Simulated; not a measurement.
### Molecular dynamics of Rb2S3 (Cmc2_1) (80 atoms)

The cell holds 80 atoms: 32 Rb and 48 S. Cell: a = 15.026 Å, b = 10.375 Å, c = 15.538 Å, α = 90.0°, β = 90.0°, γ = 90.0°. It derives from Rb2S3 (Cmc2_1), repeated 2×1×2. Rb2S3, space group Cmc2_1, structure from the Crystallography Open Database, 2 x 1 x 2 conventional cells; every coordinate displaced by a Gaussian of 0.06 A.

| Property | Result |
| --- | --- |
| method | Kohn-Sham DFT, RPBE, PAW (set soft_2), plane waves |
| program | unnamed code |
| settings of one run | cutoff 420 eV, 1×1×1 k-mesh, Fermi-Dirac occupations, smearing width 0.025 eV |
| cost | 2 runs, 16 min in all on 4 threads of Arm Neoverse V2, shared host (the runs of this entry) |
| notes | One k-point samples the zone, so gaps and level spacings can miss the band edges. The run spans 0.12 ps, too short for its means to be equilibrium values. The pressure of 3.2 GPa is that of one thermal frame at a volume set beforehand, without the kinetic term. |
| mean temperature, second half | 663.8 K |
| temperature swing, second half | 39.51 K |
| mean pressure, second half | 3.74 GPa |
| free energy per atom | -1853.6475 eV/atom |
| density | 2.93 g/cm³ |
| pressure | 3.215 GPa |
| r.m.s. force component | 0.5417 eV/Å |
| spacing of highest filled and lowest empty level | 0.7091 eV |
| wall time of the 2 DFT runs | 16 min |

Over the second half of 118 fs the temperature averages 664 K with swings of 40 K r.m.s. The mean temperature of 664 K lies well off the 900 K of the input, so the thermostat hasn't yet brought the run to equilibrium.

[Hosts, paths, dates, database ids (printed as entryN), source tags and the programs' standing remarks are cut or masked in the printed files.]
